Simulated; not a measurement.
# Preparing NaYS2 (R-3m) as a host crystal, part 2 of 2

Aim: the runs on the perfect crystal NaYS2 (R-3m) that a defect calculation needs first.

Plane-wave PAW DFT, LDA; relaxation of the host's cell and atoms (the session's first sound run).

So far: The starting structure; Host cell relaxation.

**3. Defect free supercell relaxed from its symmetric sites**

This cell, the one that will hold the defects, is built from the relaxed host. Its coarser k-points can move the atoms a little, so it is relaxed from the symmetric sites, as the reference for the test of stability.

This step: plane-wave PAW DFT, LDA; relaxation of the defect-free supercell from its symmetric sites.

System of this step: NaYS2 (R-3m). It takes space group R-3m (No. 166, trigonal). Conventional cell: a = 3.897 Å, b = 3.897 Å, c = 19.357 Å, α = 90.00°, β = 90.00°, γ = 120.00°. Na has 6 S at 2.84 Å nearest. Y has 6 S at 2.70 Å nearest. Nearest to S lie 3 Y at 2.70 Å and 3 Na at 2.84 Å. Farther neighbours and most contacts between anions are not listed.

Contents of pristine.symmetric/input.yaml:

```yaml
crystal:
  lattice:
    - [-3.8974019345, 6.750498168, -1.7e-08]
    - [-11.6922058034, 0.0, 0.0]
    - [-1.9487009672, 1.1250830443, 6.4523371845]
  atoms:
    - { symbol: Na, position: [0.0, 0.0, 0.0] }
    - { symbol: "Y", position: [0.25, 0.1666666667, 0.5] }
    - { symbol: S, position: [0.3781048546, 0.2520699031, 0.731370872] }
    - { symbol: S, position: [0.1218951454, 0.0812634302, 0.268629128] }
    - { symbol: Na, position: [0.0, 0.3333333333, 0.0] }
    - { symbol: "Y", position: [0.25, 0.5, 0.5] }
    - { symbol: S, position: [0.3781048546, 0.5854032364, 0.731370872] }
    - { symbol: S, position: [0.1218951454, 0.4145967636, 0.268629128] }
    - { symbol: Na, position: [0.0, 0.6666666667, 0.0] }
    - { symbol: "Y", position: [0.25, 0.8333333333, 0.5] }
    - { symbol: S, position: [0.3781048546, 0.9187365698, 0.731370872] }
    - { symbol: S, position: [0.1218951454, 0.7479300969, 0.268629128] }
    - { symbol: Na, position: [0.5, 0.0, 0.0] }
    - { symbol: "Y", position: [0.75, 0.1666666667, 0.5] }
    - { symbol: S, position: [0.8781048546, 0.2520699031, 0.731370872] }
    - { symbol: S, position: [0.6218951454, 0.0812634302, 0.268629128] }
    - { symbol: Na, position: [0.5, 0.3333333333, 0.0] }
    - { symbol: "Y", position: [0.75, 0.5, 0.5] }
    - { symbol: S, position: [0.8781048546, 0.5854032364, 0.731370872] }
    - { symbol: S, position: [0.6218951454, 0.4145967636, 0.268629128] }
    - { symbol: Na, position: [0.5, 0.6666666667, 0.0] }
    - { symbol: "Y", position: [0.75, 0.8333333333, 0.5] }
    - { symbol: S, position: [0.8781048546, 0.9187365698, 0.731370872] }
    - { symbol: S, position: [0.6218951454, 0.7479300969, 0.268629128] }
basis:
  ecutwfc: 420
  xc_grid: 2
hamiltonian:
  xc: lda
kpoints:
  mp_grid: { grid: [1, 1, 1], shift: [0.25, 0.25, 0.25] }
scf:
  occupations: { method: fermi_dirac, width: 0.01 }
  max_iter: 80
output:
  forces: true
relax:
  f_tol: 0.01
  max_steps: 60
  escape_saddle: false
checkpoint:
  write: "../pristine.symmetric.run"
  compress: false
  write_wavefunctions: false
  write_every: 100000
```

Run with:

```bash
$ dft run input.yaml --threads 8 --pin off --max-ram 13189MiB --backend cpu --events-out ev --progress --plain --runs-dir out
```

Numbers of over 12 decimals in the logs are rounded to 6 here.

Log:

```text
[...]
Crystal: 24 atoms, lattice volume = 509.271 Å³
Basis set: ecut = 420 eV, 9969 PW (Γ), exchange–correlation on 108×160×96 points (8 copies of the dense FFT grid, shifted against one another)
Bands: 120, of which v1, the nominal top of the filled ones, is band 96 counted from 1 (95 counted from 0)
Symmetry: 12 space group operations
[...]
k-points: 1
[...]
SCF iter   1: F=—  HF=-41753.299329 eV  |F-HF|=—  |Δ(HF+E_count)|=         —  Δρ=7.00e-3  dr2=2.15e-1  ethr=1.77e-3  ⟨swp⟩=6.0  Hψ=491  notcnv=0  defer=2
[...]
SCF iter   6: F=-41753.223782 eV  HF=-41753.223782 eV  |F-HF|=1.02e-7  |Δ(HF+E_count)|=   5.75e-7  Δρ=7.67e-6  dr2=2.40e-7  ethr=1.30e-9  ⟨swp⟩=4.0  Hψ=351  notcnv=0
SCF 1 converged in 6 iterations: F = -41753.223782 eV  dr2 = 2.40e-7
[...]
relax step   1: F+E_penalty+E_count = -41753.22378173 eV  Δ(F+E_penalty+E_count) = +0.000e0 eV  max|allowed force component| = 6.267e-2 eV/Å  Δτ_max = 0.0000 Å  (6 SCF iters, dr2 threshold 2.50e-6 eV, accepted)
[...]
relax step   2: F+E_penalty+E_count = -41753.22725174 eV  Δ(F+E_penalty+E_count) = -3.470e-3 eV  max|allowed force component| = 4.565e-2 eV/Å  Δτ_max = 0.0196 Å  (5 SCF iters, dr2 threshold 2.45e-7 eV, accepted)
relax step   3: F+E_penalty+E_count = -41753.22986598 eV  Δ(F+E_penalty+E_count) = -2.614e-3 eV  max|allowed force component| = 2.569e-3 eV/Å  Δτ_max = 0.0075 Å  (5 SCF iters, dr2 threshold 1.30e-7 eV, accepted)
[...]
SCF iter   2: F=-41753.229866 eV  HF=-41753.229866 eV  |F-HF|=5.31e-10  |Δ(HF+E_count)|=  7.71e-10  Δρ=8.28e-7  dr2=3.69e-9  ethr=4.59e-12  ⟨swp⟩=2.0  Hψ=220  notcnv=0
SCF 4 converged in 2 iterations: F = -41753.229866 eV  dr2 = 3.69e-9
relax step   4: F+E_penalty+E_count = -41753.22986598 eV  Δ(F+E_penalty+E_count) = -3.638e-10 eV  max|allowed force component| = 2.571e-3 eV/Å  Δτ_max = 0.0000 Å  (2 SCF iters, accepted)
SCF converged after 2 iterations
Free energy (F): -41753.229866 eV
[...]
Internal energy: -41753.229866 eV  (E = F + TS)
E sigma→0 (E₀):  -41753.229866 eV
Fermi energy:    7.233627 eV
[...]
--- Forces (eV/Å), atoms counted from 1 ---
  atom   1  Na     0.00000000     0.00000000    -0.00000000
  atom   2  Y      0.00000000     0.00000000     0.00000000
  atom   3  S      0.00080530     0.00112752    -0.00257055
  atom   4  S     -0.00080530    -0.00112752     0.00257055
  atom   5  Na     0.00000000     0.00000000    -0.00000000
  atom   6  Y      0.00000000    -0.00000000     0.00000000
  atom   7  S      0.00080530     0.00112752    -0.00257055
  atom   8  S     -0.00080530    -0.00112752     0.00257055
  atom   9  Na    -0.00000000     0.00000000    -0.00000000
  atom  10  Y      0.00000000     0.00000000     0.00000000
  atom  11  S      0.00080530     0.00112752    -0.00257055
  atom  12  S     -0.00080530    -0.00112752     0.00257055
  atom  13  Na     0.00000000    -0.00000000     0.00000000
  atom  14  Y      0.00000000     0.00000000     0.00000000
  atom  15  S      0.00080530     0.00112752    -0.00257055
  atom  16  S     -0.00080530    -0.00112752     0.00257055
  atom  17  Na     0.00000000    -0.00000000     0.00000000
  atom  18  Y      0.00000000     0.00000000     0.00000000
  atom  19  S      0.00080530     0.00112752    -0.00257055
  atom  20  S     -0.00080530    -0.00112752     0.00257055
  atom  21  Na     0.00000000     0.00000000    -0.00000000
  atom  22  Y     -0.00000000     0.00000000     0.00000000
  atom  23  S      0.00080530     0.00112752    -0.00257055
  atom  24  S     -0.00080530    -0.00112752     0.00257055
  max |Σ_I F_I| component: 1.30e-18 eV/Å
--- Relaxed structure (4 steps of the walk, 4 accepted, 0 SCFs on fresh bases) ---
  F+E_penalty+E_count = -41753.22986598 eV   max|allowed force component| = 2.571e-3 eV/Å
  atoms:
    - { symbol: Na, position: [0, 0, 0] }
    - { symbol: Y, position: [0.25, 0.166667, 0.500000] }
    - { symbol: S, position: [0.376675, 0.253192, 0.730862] }
    - { symbol: S, position: [0.123325, 0.080142, 0.269138] }
    - { symbol: Na, position: [0, 0.333333, 0] }
    - { symbol: Y, position: [0.25, 0.5, 0.500000] }
    - { symbol: S, position: [0.376675, 0.586525, 0.730862] }
    - { symbol: S, position: [0.123325, 0.413475, 0.269138] }
    - { symbol: Na, position: [0, 0.666667, 0] }
    - { symbol: Y, position: [0.25, 0.833333, 0.500000] }
    - { symbol: S, position: [0.376675, 0.919858, 0.730862] }
    - { symbol: S, position: [0.123325, 0.746808, 0.269138] }
    - { symbol: Na, position: [0.5, 1.3515929894034892e-17, 0] }
    - { symbol: Y, position: [0.750000, 0.166667, 0.5] }
    - { symbol: S, position: [0.876675, 0.253192, 0.730862] }
    - { symbol: S, position: [0.623325, 0.080142, 0.269138] }
    - { symbol: Na, position: [0.5, 0.333333, 0] }
    - { symbol: Y, position: [0.750000, 0.500000, 0.5] }
    - { symbol: S, position: [0.876675, 0.586525, 0.730862] }
    - { symbol: S, position: [0.623325, 0.413475, 0.269138] }
    - { symbol: Na, position: [0.5, 0.666667, 0] }
    - { symbol: Y, position: [0.750000, 0.833333, 0.5] }
    - { symbol: S, position: [0.876675, 0.919858, 0.730862] }
    - { symbol: S, position: [0.623325, 0.746808, 0.269138] }
```

Wall time 2.2 s (8 threads of Arm Neoverse V2, shared host); peak memory 0.7 GiB; 14 s of CPU time.

The steps of the relaxation:

| step | energy less that of the first step (eV) | largest force component (eV/Å) |
| --- | --- | --- |
| 1 | 0.0000 | 0.0627 |
| 2 | -0.0035 | 0.0457 |
| 3 | -0.0061 | 0.0026 |
| 4 | -0.0061 | 0.0026 |

Forces are held to the 12 operations that the run works with; a distortion that breaks them can't arise in this run.

The atoms that moved most (Å):

| atom | dx | dy | dz | length |
| --- | --- | --- | --- | --- |
| S4 | 0.007 | 0.010 | 0.003 | 0.013 |
| S16 | 0.007 | 0.010 | 0.003 | 0.013 |
| S24 | 0.007 | 0.010 | 0.003 | 0.013 |
| S11 | -0.007 | -0.010 | -0.003 | 0.013 |
| S23 | -0.007 | -0.010 | -0.003 | 0.013 |
| S8 | 0.007 | 0.010 | 0.003 | 0.013 |
| S12 | 0.007 | 0.010 | 0.003 | 0.013 |
| S15 | -0.007 | -0.010 | -0.003 | 0.013 |

Final coordinates:

```xyz
24
Lattice="-3.8974 6.7505 0.0000 -11.6922 0.0000 0.0000 -1.9487 1.1251 6.4523" Properties=species:S:1:pos:R:3 pbc="T T T"
Na    0.0000    0.0000    0.0000
Y    -3.8974    2.2502    3.2262
S    -5.8527    3.3650    4.7158
S    -1.9422    1.1353    1.7366
Na   -3.8974    0.0000    0.0000
Y    -7.7948    2.2502    3.2262
S    -9.7501    3.3650    4.7158
S    -5.8396    1.1353    1.7366
Na   -7.7948    0.0000    0.0000
Y   -11.6922    2.2502    3.2262
S   -13.6475    3.3650    4.7158
S    -9.7370    1.1353    1.7366
Na   -1.9487    3.3752    0.0000
Y    -5.8461    5.6254    3.2262
S    -7.8014    6.7403    4.7158
S    -3.8909    4.5106    1.7366
Na   -5.8461    3.3752    0.0000
Y    -9.7435    5.6254    3.2262
S   -11.6988    6.7403    4.7158
S    -7.7883    4.5106    1.7366
Na   -9.7435    3.3752    0.0000
Y   -13.6409    5.6254    3.2262
S   -15.5962    6.7403    4.7158
S   -11.6857    4.5106    1.7366
```

The relaxation ends 0.3 meV an atom lower, with a largest force component of 0.0026 eV/Å.

**4. Defect free supercell relaxed from displaced atoms**

This step: plane-wave PAW DFT, LDA; relaxation of the defect-free supercell from random displacements, a test of the host's stability.

pristine.rattled/input.yaml, as its differences from pristine.symmetric/input.yaml of step 3:

```diff
@@ -44,6 +44,6 @@
   f_tol: 0.01
-  max_steps: 60
-  escape_saddle: false
+  max_steps: 120
+  random_displacement: { amplitude: 0.08, seed: 534 }
 checkpoint:
-  write: "../pristine.symmetric.run"
+  write: "../pristine.rattled.run"
   compress: false
```

Log:

```text
[...]
Crystal: 24 atoms, lattice volume = 509.271 Å³
Basis set: ecut = 420 eV, 9969 PW (Γ), exchange–correlation on 108×160×96 points (8 copies of the dense FFT grid, shifted against one another)
Bands: 120, of which v1, the nominal top of the filled ones, is band 96 counted from 1 (95 counted from 0)
Symmetry: 1 space group operations
k-points: 1
[...]
SCF iter   1: F=—  HF=-41752.769273 eV  |F-HF|=—  |Δ(HF+E_count)|=         —  Δρ=7.02e-3  dr2=2.17e-1  ethr=1.77e-3  ⟨swp⟩=6.0  Hψ=485  notcnv=0  defer=5
[...]
SCF iter   6: F=-41752.693168 eV  HF=-41752.693169 eV  |F-HF|=5.70e-8  |Δ(HF+E_count)|=   9.11e-7  Δρ=7.90e-6  dr2=2.63e-7  ethr=1.30e-9  ⟨swp⟩=4.0  Hψ=352  notcnv=0
SCF 1 converged in 6 iterations: F = -41752.693168 eV  dr2 = 2.63e-7
[...]
relax step   1: F+E_penalty+E_count = -41752.69316847 eV  Δ(F+E_penalty+E_count) = +0.000e0 eV  max|allowed force component| = 1.148e0 eV/Å  Δτ_max = 0.0000 Å  (6 SCF iters, dr2 threshold 2.50e-6 eV, accepted)
[...]
relax step   2: F+E_penalty+E_count = -41752.68578262 eV  Δ(F+E_penalty+E_count) = +7.386e-3 eV  max|allowed force component| = 1.515e0 eV/Å  Δτ_max = 0.1947 Å  (5 SCF iters, dr2 threshold 8.23e-5 eV, rejected (line search))
relax step   3: F+E_penalty+E_count = -41753.22646108 eV  Δ(F+E_penalty+E_count) = -5.333e-1 eV  max|allowed force component| = 7.321e-2 eV/Å  Δτ_max = 0.0888 Å  (7 SCF iters, accepted)
relax step   4: F+E_penalty+E_count = -41753.10574867 eV  Δ(F+E_penalty+E_count) = +1.207e-1 eV  max|allowed force component| = 3.983e-1 eV/Å  Δτ_max = 0.1000 Å  (6 SCF iters, dr2 threshold 3.35e-7 eV, rejected (line search))
SCF iter   1: F=—  HF=-41753.248037 eV  |F-HF|=—  |Δ(HF+E_count)|=         —  Δρ=2.75e-3  dr2=5.24e-2  ethr=2.75e-4  ⟨swp⟩=4.0  Hψ=220  notcnv=0  defer=18
[...]
SCF iter   7: F=-41753.229796 eV  HF=-41753.229796 eV  |F-HF|=2.79e-9  |Δ(HF+E_count)|=  1.02e-10  Δρ=1.04e-6  dr2=8.86e-9  ethr=5.21e-11  ⟨swp⟩=4.0  Hψ=333  notcnv=0
SCF 5 converged in 7 iterations: F = -41753.229796 eV  dr2 = 8.86e-9
relax step   5: F+E_penalty+E_count = -41753.22979603 eV  Δ(F+E_penalty+E_count) = -3.335e-3 eV  max|allowed force component| = 8.461e-3 eV/Å  Δτ_max = 0.0154 Å  (7 SCF iters, accepted)
SCF converged after 7 iterations
Free energy (F): -41753.229796 eV
[...]
Internal energy: -41753.229796 eV  (E = F + TS)
E sigma→0 (E₀):  -41753.229796 eV
Fermi energy:    7.233878 eV
[...]
--- Forces (eV/Å), atoms counted from 1 ---
  atom   1  Na     0.00248024     0.00020356    -0.00115865
  atom   2  Y     -0.00271814    -0.00831936     0.00314708
  atom   3  S     -0.00114603     0.00240195     0.00156083
  atom   4  S      0.00197969    -0.00265560     0.00134871
  atom   5  Na    -0.00195555     0.00137388     0.00216345
  atom   6  Y     -0.00125213    -0.00489270     0.00729878
  atom   7  S      0.00192235     0.00450519    -0.00099857
  atom   8  S      0.00340256     0.00214731     0.00176237
  atom   9  Na    -0.00210861    -0.00054642    -0.00018325
  atom  10  Y     -0.00628427    -0.00445205    -0.00047552
  atom  11  S      0.00383154     0.00496146    -0.00234215
  atom  12  S      0.00163334    -0.00221416    -0.00387651
  atom  13  Na    -0.00072017    -0.00194027     0.00224669
  atom  14  Y      0.00712164     0.00733566    -0.00726137
  atom  15  S     -0.00062945    -0.00002908    -0.00341403
  atom  16  S     -0.00422665     0.00019815    -0.00040771
  atom  17  Na     0.00113247     0.00240064    -0.00084900
  atom  18  Y     -0.00022018    -0.00846123    -0.00140789
  atom  19  S      0.00038982     0.00574331    -0.00521383
  atom  20  S     -0.00513586     0.00034154     0.00118300
  atom  21  Na     0.00197272    -0.00177525     0.00221742
  atom  22  Y      0.00256679     0.00104303     0.00786715
  atom  23  S     -0.00134013     0.00547400     0.00001599
  atom  24  S     -0.00069666    -0.00284424    -0.00322179
  max |Σ_I F_I| component: 1.19e-6 eV/Å
--- Relaxed structure (5 steps of the walk, 3 accepted, 0 SCFs on fresh bases) ---
  F+E_penalty+E_count = -41753.22979603 eV   max|allowed force component| = 8.461e-3 eV/Å
  atoms:
    - { symbol: Na, position: [0.000820, 0.000345, -0.000889] }
    - { symbol: Y, position: [0.250997, 0.166828, 0.498761] }
    - { symbol: S, position: [0.377349, 0.253466, 0.729749] }
    - { symbol: S, position: [0.124100, 0.080374, 0.268248] }
    - { symbol: Na, position: [0.000706, 0.333516, -0.001118] }
    - { symbol: Y, position: [0.250925, 0.500243, 0.498766] }
    - { symbol: S, position: [0.377435, 0.586752, 0.729860] }
    - { symbol: S, position: [0.124022, 0.413797, 0.268077] }
    - { symbol: Na, position: [0.000813, 0.666824, -0.001021] }
    - { symbol: Y, position: [0.250856, 0.833488, 0.499143] }
    - { symbol: S, position: [0.377436, 0.920180, 0.729831] }
    - { symbol: S, position: [0.124197, 0.747081, 0.268199] }
    - { symbol: Na, position: [0.500935, 0.000141, -0.001122] }
    - { symbol: Y, position: [0.750656, 0.166976, 0.499305] }
    - { symbol: S, position: [0.877583, 0.253350, 0.729964] }
    - { symbol: S, position: [0.624156, 0.080386, 0.268117] }
    - { symbol: Na, position: [0.500555, 0.333693, -0.000971] }
    - { symbol: Y, position: [0.750986, 0.500132, 0.499183] }
    - { symbol: S, position: [0.877449, 0.586795, 0.729867] }
    - { symbol: S, position: [0.624164, 0.413645, 0.268200] }
    - { symbol: Na, position: [0.501007, 0.666987, -0.001138] }
    - { symbol: Y, position: [0.750845, 0.833623, 0.498785] }
    - { symbol: S, position: [0.877373, 0.920085, 0.729852] }
    - { symbol: S, position: [0.624167, 0.746951, 0.268335] }
```

Run time: 4.6 s. Hardware: 8 threads; peak memory 0.67 GiB; 30 s of CPU time.

Step by step:

| step | energy less that of the first step (eV) | largest force component (eV/Å) |
| --- | --- | --- |
| 1 | 0.0000 | 1.1475 |
| 2 | 0.0074 | 1.5145 |
| 3 | -0.5333 | 0.0732 |
| 4 | -0.4126 | 0.3983 |
| 5 | -0.5366 | 0.0085 |

Relaxation steps 2, 4 were tried and not accepted.

The atoms that moved most (Å, from the sites as typed, ahead of the random displacement, the mean shift of all atoms taken out):

| atom | dx | dy | dz | length |
| --- | --- | --- | --- | --- |
| S24 | 0.007 | 0.011 | 0.005 | 0.014 |
| S3 | -0.006 | -0.011 | -0.004 | 0.014 |
| S11 | -0.007 | -0.011 | -0.003 | 0.013 |
| S20 | 0.007 | 0.010 | 0.004 | 0.013 |
| S23 | -0.006 | -0.011 | -0.003 | 0.013 |
| S19 | -0.007 | -0.010 | -0.003 | 0.013 |
| S7 | -0.006 | -0.011 | -0.003 | 0.013 |
| S12 | 0.006 | 0.011 | 0.004 | 0.013 |

Final coordinates:

```xyz
24
Lattice="-3.8974 6.7505 0.0000 -11.6922 0.0000 0.0000 -1.9487 1.1251 6.4523" Properties=species:S:1:pos:R:3 pbc="T T T"
Na   -0.0055    0.0045   -0.0057
Y    -3.9008    2.2555    3.2182
S    -5.8563    3.3683    4.7086
S    -1.9461    1.1395    1.7308
Na   -3.9001    0.0035   -0.0072
Y    -7.7988    2.2550    3.2182
S    -9.7537    3.3690    4.7093
S    -5.8440    1.1388    1.7297
Na   -7.7978    0.0043   -0.0066
Y   -11.6957    2.2550    3.2206
S   -13.6522    3.3690    4.7091
S    -9.7417    1.1401    1.7305
Na   -1.9518    3.3803   -0.0072
Y    -5.8509    5.6291    3.2217
S    -7.8050    6.7454    4.7100
S    -3.8950    4.5150    1.7300
Na   -5.8506    3.3779   -0.0063
Y    -9.7473    5.6311    3.2209
S   -11.7030    6.7444    4.7094
S    -7.7917    4.5152    1.7305
Na   -9.7490    3.3808   -0.0073
Y   -13.6452    5.6298    3.2183
S   -15.5996    6.7438    4.7093
S   -11.6890    4.5153    1.7314
```

The relaxation ends 22 meV an atom lower than the displaced start, with a largest force component of 0.0085 eV/Å.

**5. What came out**

| Item | Value |
| --- | --- |
| primitive cell vectors, lengths | 6.833, 6.833, 6.833 Å |
| supercell relaxed in its symmetry less the displaced and relaxed one | 0.000 eV |

In words: Step 2: From the first step to the last the energy fell by 0.059 eV, across changes of basis, and the largest move was 0.017 Å (S4 and 1 other atom alike). Step 3: First to last step the energy falls by 0.006 eV; the largest move, 0.013 Å, is that of S4 and 11 other atoms alike. Step 4: The energy fell by 0.537 eV from the randomly displaced start; against the sites as typed, S24 ends farthest off, by 0.01 Å, once the mean shift is taken out. The displaced cell ends within 0.01 eV of the symmetric one relaxed in its symmetry, so no lower structure shows in this supercell. All at zero temperature.

[Logs are printed without paths, hosts, clocks, repeated set-up lines and the standing remarks that a program may print on its own settings, such as how far it seeks lower states.]

[Hosts, paths, dates, database ids (printed as entryN), source tags and the programs' standing remarks are cut or masked in the printed files.]

[Runs of the host that timed out are not shown.]

[For some hosts the program warned that the k-mesh of the response run may be too coarse for force constants and the static dielectric constant; such warnings are not always shown.]
